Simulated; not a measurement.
# H_i (antibonding, by C) in CaC2 (C2/m), charge +1, part 2 of 2

How does the lattice of CaC2 (C2/m) respond to H_i (antibonding, by C) at charge +1, and which states lie at the filling edge? The model is a cell of 144 host atoms with 1 H put in.

Plane-wave PAW DFT, PBEsol; relaxation and single points of a defect supercell at fixed charge in a uniform background.

So far: Starting point; Geometry, PBEsol.

### Step 3. Single point

Level of this step: plane-wave PAW DFT, PBEsol; single point of a charged defect supercell on the structure relaxed with PBEsol.

This run also reports how far each state near the gap is spread.

File qp1.point/input.yaml:

```yaml
crystal:
  checkpoint: "../qp1.relax_smeared.run"
  host: checkpoint
total_charge: 1
basis:
  ecutwfc: 420
  xc_grid: 2
hamiltonian:
  xc: pbesol
kpoints:
  mp_grid: { grid: [1, 1, 1] }
scf:
  occupations: { method: fermi_dirac, width: 0.01 }
  max_iter: 100
output:
  forces: true
  eigenvalues: true
  charged_corrections:
    epsilon: [[4.32, 0.0, -0.05], [0.0, 3.7, 0.0], [-0.05, 0.0, 4.23]]
    static_epsilon: [[8.89, 0.0, 0.78], [0.0, 9.15, 0.0], [0.78, 0.0, 9.66]]
    defect_position: [0.591825, 0.5782, 0.580281]
  eigenstates: { localisation: true }
  populations: true
  band_densities: [{ bands: [v1, v1] }, { bands: [c1, c1] }]
  write_density: true
  write_potential: true
  volumetric_format: npy
checkpoint:
  read: "../qp1.relax_smeared.run"
  write: "../qp1.point.run"
  compress: false
  write_wavefunctions: false
  write_every: 100000
```

Started as:

```bash
> dft run input.yaml --threads 4 --pin off --max-ram 7536MiB --backend cpu --events-out ev --progress --plain --runs-dir out
```

Numbers of over 12 decimals in the logs are rounded to 6 here.

What it wrote:

```text
[...]
crystal.checkpoint: the structure is that of <dir>, a `relax` run, at its step 16: its result, under pbesol at a charge of 1 e; 145 atoms read, 0 with a starting moment; crystal.structure_sha256 for this input is
[...]
Crystal: 145 atoms, lattice volume = 2253.043 Å³
Basis set: ecut = 420 eV, 44029 PW (Γ), exchange–correlation on 216×162×200 points (8 copies of the dense FFT grid, shifted against one another)
Bands: 577, of which v1, the nominal top of the filled ones, is band 432 counted from 1 (431 counted from 0)
Symmetry: 1 space group operations
[...]
k-points: 1
[...]
SCF iter   1: F=—  HF=-109793.117703 eV  |F-HF|=—  |Δ(HF+E_count)|=         —  Δρ=1.08e-6  dr2=3.81e-8  ethr=1.39e-11  ⟨swp⟩=4.0  Hψ=1384  notcnv=0
[...]
SCF iter   2: F=-109793.117703 eV  HF=-109793.117703 eV  |F-HF|=1.21e-9  |Δ(HF+E_count)|=  9.17e-10  Δρ=5.25e-7  dr2=9.05e-9  ethr=4.41e-12  ⟨swp⟩=8.0  Hψ=2871  notcnv=0
SCF 1 converged in 2 iterations: F = -109793.117703 eV  dr2 = 9.05e-9
[...]
SCF converged after 2 iterations
Free energy (F): -109793.117703 eV
[...]
Internal energy: -109793.117703 eV  (E = F + TS)
E sigma→0 (E₀):  -109793.117703 eV
Fermi energy:    5.532422 eV
[...]
--- Forces (eV/Å), atoms counted from 1 ---
  atom   1  Ca    -0.00023181    -0.00005119    -0.00027211
  atom   2  Ca    -0.00055628    -0.00018868     0.00004434
  [... 50 atoms left out ...]
  atom  53  C      0.00019140     0.00029229     0.00014980
  [... 3 atoms left out ...]
  atom  57  C     -0.00021326    -0.00042437     0.00019926
  [... 31 atoms left out ...]
  atom  89  C      0.00018355    -0.00053798     0.00024425
  [... 1 atom left out ...]
  atom  91  Ca     0.00127184     0.00055668    -0.00100665
  [... 1 atom left out ...]
  atom  93  C      0.00021341    -0.00074937    -0.00033795
  [... 2 atoms left out ...]
  atom  96  C     -0.00166413    -0.00237858    -0.00316610
  [... 4 atoms left out ...]
  atom 101  C      0.00216285     0.00074527    -0.00048474
  [... 1 atom left out ...]
  atom 103  Ca    -0.00022091     0.00019668     0.00037934
  [... 35 atoms left out ...]
  atom 139  Ca     0.00015426    -0.00064773    -0.00094594
  [... 5 atoms left out ...]
  atom 145  H     -0.00030368     0.00080019     0.00460402
  max |Σ_I F_I| component: 2.64e-5 eV/Å
[...]
F Makov-Payne    = n/a  (the rows are of the electrons' constant alone; dft place-levels tells what screens the charge)
[...]
--- Band table (eV) ---
[...]
--- Löwdin populations: 145 sites ---
  site symbol       q [e]
     0     Ca      8.3821
     1     Ca      8.3817
  [... 50 atoms left out ...]
    52      C      4.6787
  [... 3 atoms left out ...]
    56      C      4.6879
  [... 31 atoms left out ...]
    88      C      4.6790
  [... 1 atom left out ...]
    90     Ca      8.3665
  [... 1 atom left out ...]
    92      C      4.6615
  [... 2 atoms left out ...]
    95      C      4.4350
  [... 4 atoms left out ...]
   100      C      4.5351
  [... 1 atom left out ...]
   102     Ca      8.3730
  [... 35 atoms left out ...]
   138     Ca      8.3605
  [... 5 atoms left out ...]
   144      H      0.8358
  spilling = 0.013120 (of n_electrons = 864.000000)
--- Band densities, each state counted as filled ---
  window                                       electrons  max residual (eV)  cut levels
  bands: [v1, v1]                               2.000000             1.8e-9           0
  bands: [c1, c1]                               2.000000             1.3e-5           0
```

Elapsed: 19 s, on 4 threads of Intel Xeon Platinum 8559C (Emerald Rapids), shared host; peak memory 3.4 GiB; 70 s of CPU time.

From eigenstates.tsv, first k-point; energies on the run's zero. The participation number counts the atoms that a state is spread over, of 145; bands count from 0.

```
spin  band  energy (eV)  occupation  participation  largest share on  share
both   426        4.402        2.00           49.3               C24   0.06
both   427        4.415        2.00           48.9                C5   0.07
both   428        4.453        2.00           42.5               C35   0.05
both   429        4.457        2.00           41.0              C114   0.05
both   430        4.489        2.00           41.3                C6   0.06
both   431        4.492        2.00           41.4               C35   0.07
both   432        6.567        0.00          135.0              C101   0.02
both   433        7.194        0.00           69.2              C101   0.05
both   434        7.221        0.00           90.6               C45   0.03
both   435        7.237        0.00           91.0              C101   0.03
both   436        7.254        0.00          107.7              C125   0.02
```

Under PBEsol at the zone centre alone, the highest filled state is spread over 41 of 145 atoms, and the lowest empty one, 2.07 eV above it, is spread over 135 of 145 atoms.

Löwdin populations of the atoms near the centre, and their excess over far atoms of the same element, which can also hold differences between inequivalent host sites (the log counts sites from 0):

```
 atom  distance from the centre (Å)  electrons  excess
 H145                          0.89      0.836       -
  C96                          1.13      4.435  -0.252
 Ca91                          1.81      8.367  -0.015
 C101                          2.28      4.535  -0.152
  C93                          2.49      4.661  -0.025
  C57                          2.58      4.688   0.001
  C89                          2.96      4.679  -0.008
Ca103                          3.00      8.373  -0.009
```

Smooth density of the highest filled band in the ac plane at fractional y = 0.578, through the centre, with atoms of C and H within 0.45 Å of it.

Ten steps, logarithmic in the rise over the least value, from '0' (0.000 Å⁻³) to '9' (0.061 Å⁻³), each cell a mean:
```
0001110000000000000000000000000000000000000
1111110000000000000010000000000000000000000
1223322101000000000121000000000000000111133
1122221012100000000332000000000000000000244
0000000000000000000000000000000000000000011
1000000121000000000000000000000000000000012
4310012465300000000000000000001110000001466
5310012466410000000000000000001210000002567
2101100122100000000000000000000000000001233
0134542100000000000000000000000000011000000
1357764200000000000000000000000000122100000
0246653100000000000000000000000000011000000
0000000000000000000000000000000000000000000
0000000000000000000000000000000000000000000
0122221000000000000000000000000000000000121
0011110011000000000010000000000000000000133
0000000000000000000000000000000000000000000
1000001120000000000000000000000000000000001
5311013466300000000000000000000111000001467
6310013466520000000001000000000110000013577
2112211123210000000000000000000000000001344
1356764200000000000000012332100000122200000
2579986410000122100000134654200001244420000
1468875310000111000000013442100000134310000
```
Columns run along a (15.1 Å), rows up along c (14.7 Å). Atoms in or near the plane, at fractional coordinates: C at (0.23, 0.22), C at (0.23, 0.72), C at (0.48, 0.22), C at (0.49, 0.71), C at (0.73, 0.22), C at (0.71, 0.71), C at (0.98, 0.22), C at (0.98, 0.72), H at (0.66, 0.60).

Smooth density of the lowest empty band in the ac plane at fractional y = 0.578, through the centre, with atoms of C and H within 0.45 Å of it.

Values in units of 1e-3 Å⁻³, 13 rows by 16 columns, each cell a mean:
```
0.1 0.3 0.7 0.6 0.0 0.4 0.9 0.8 0.1 0.4 0.8 0.6 0.0 0.4 0.8 0.7
0.4 0.3 0.8 1.0 0.4 0.4 1.0 1.2 0.4 0.4 0.9 1.1 0.4 0.4 0.8 1.0
0.9 0.6 0.3 0.4 0.9 0.7 0.5 0.5 1.2 0.7 0.4 0.4 0.9 0.6 0.3 0.5
0.7 0.1 0.1 1.7 0.7 0.2 0.1 3.1 1.6 0.2 0.2 1.3 0.4 0.1 0.2 2.2
1.0 0.8 0.1 0.5 1.0 0.7 0.1 0.5 1.2 1.2 0.2 0.6 0.9 0.6 0.2 0.6
1.3 0.6 1.3 1.3 1.4 0.6 1.5 1.3 1.7 1.2 1.8 1.9 1.1 0.8 1.7 1.3
0.3 1.3 2.3 1.1 0.4 1.3 2.5 0.8 0.2 0.6 3.5 1.8 0.3 1.6 2.0 0.9
0.0 0.1 0.4 0.7 0.0 0.1 0.4 0.6 0.1 0.5 0.7 1.2 0.0 0.1 0.3 0.6
0.8 0.6 0.8 0.8 0.7 0.5 0.8 0.8 1.0 1.1 1.4 1.2 0.9 0.6 0.8 0.8
0.9 0.4 0.1 1.4 0.9 0.4 0.1 1.3 0.9 0.4 0.2 2.6 1.3 0.4 0.1 1.4
0.4 0.2 0.1 0.8 0.4 0.2 0.1 0.7 0.4 0.3 0.1 1.4 0.5 0.3 0.1 0.9
1.3 0.6 0.4 0.9 1.3 0.6 0.5 1.0 1.4 0.6 0.6 1.2 1.6 0.7 0.5 1.0
0.8 1.2 2.3 1.2 0.7 1.4 2.7 1.4 0.8 1.4 2.7 1.4 0.7 1.6 2.7 1.3
```
Columns run along a (15.1 Å), rows up along c (14.7 Å). Atoms in or near the plane, at fractional coordinates: C at (0.23, 0.22), C at (0.23, 0.72), C at (0.48, 0.22), C at (0.49, 0.71), C at (0.73, 0.22), C at (0.71, 0.71), C at (0.98, 0.22), C at (0.98, 0.72), H at (0.66, 0.60).

Electrostatic potential energy in the ac plane at fractional y = 0.578, through the centre, with atoms of C and H within 0.45 Å of it. With pseudopotentials it is smooth inside the atoms' cores, unlike the true potential.

Ten even steps from '0' (-33 eV) to '9' (10 eV), each cell a mean:
```
9998899998899988999889999889998899988899988
6899998753578999986435799999864468999997544
3789998500047999973001589998720026899986100
6899998743468999986434789999853357999987433
9999999988899999999888999999988889999999888
9999999987899999999888999999988899999999888
6999999830279999998402799999831389999998411
8998889863589888898523799999842489888898634
9988889999999888899999999888999999887889999
9999999999999999999999999987789999998999999
9998789999999988899999999877899999988899999
9985369999999854799999999767899999865799999
9998889998899988999989999989998899998999988
6899998754578999987546889999875468999998644
3789998500047999973001689998740016899986100
5899998742468999985324789999863247899987423
8999999988899999998888999999988889999999888
9999999987899999999878999999998789999999888
6999999830279999997203899999961158999998401
7998889863589888998536898889984479988898634
9988889999999888899999998888999999888899999
9999999999999999999999999999999999999999999
9998789999999988999999998889999999987899999
9985369999999744799999997458999999864689999
```
Columns run along a (15.1 Å; values clipped at the 3rd and 97th percentile), rows up along c (14.7 Å). Atoms in or near the plane, at fractional coordinates: C at (0.23, 0.22), C at (0.23, 0.72), C at (0.48, 0.22), C at (0.49, 0.71), C at (0.73, 0.22), C at (0.71, 0.71), C at (0.98, 0.22), C at (0.98, 0.72), H at (0.66, 0.60).

From the caveats of place-levels on the PBEsol run of this state at the zone centre alone, each cut to its opening words:

- charge +1: it parts from the run at its places by a charge that spreads by about 4.7 Å along one vector (1.8 Å or more is wide), by its potential at epsilon [[4.32, 0, [...]
- charge +1: its only k-point is the zone centre, where a defect's energies can be off by tenths of an eV or more

### Step 4. Results

| Item | Value |
| --- | --- |
| charge | +1 |
| total moment | none, the run has no spin polarisation |
| energy gained in the first finished relaxation of this state as set up | 3.75 eV, from the start as set up |
| largest displacement from the places given at the start | 0.89 Å |
| neighbours of H145 | C 1.12, C 1.94, Ca 2.27, C 2.34, Ca 2.45, C 2.81 Å |
| highest filled state at the first k-point | spread over 41 of 145 atoms |
| lowest empty state at the first k-point | 2.07 eV above it, spread over 135 of 145 atoms |

What this shows: At charge +1 the cell relaxes by 3.75 eV from its start (a figure that depends in part on that start) in its first finished relaxation; after the last one (PBEsol) atoms stand up to 0.89 Å from the places given at the start; at the first k-point the highest filled state is spread over 41 of 145 atoms and the lowest empty one lies 2.07 eV above it. place-levels (PBEsol) holds charge +1 at 0 μB. The energy fell by 3.751 eV from the randomly displaced start; against the sites as typed, H145 ends farthest off, by 0.89 Å. H145 ends 0.89 Å from where it was put, so the defect's name tells the start alone. Against a neutral run at the same places, place-levels reads the difference in charge as wide (4.70 Å where it is widest against the cell, wide from 1.76 Å); the carrier so read can be that of either run. Limits: sampling at the zone centre alone can move energies of charged and open-shell states by tenths of an eV or more in cells of this size; PBEsol makes the gap too small and tends to spread out bound carriers.

[Logs are printed without paths, hosts, clocks, repeated set-up lines and the standing remarks that a program may print on its own settings, such as how far it seeks lower states.]

[Hosts, paths, dates, database ids (printed as entryN), source tags and the programs' standing remarks are cut or masked in the printed files.]

[A defect's name tells the site on which it was built; relaxed atoms can leave that site.]

[For some hosts the program warned that the k-mesh of the response run may be too coarse for force constants and the static dielectric constant; such warnings are not shown here.]
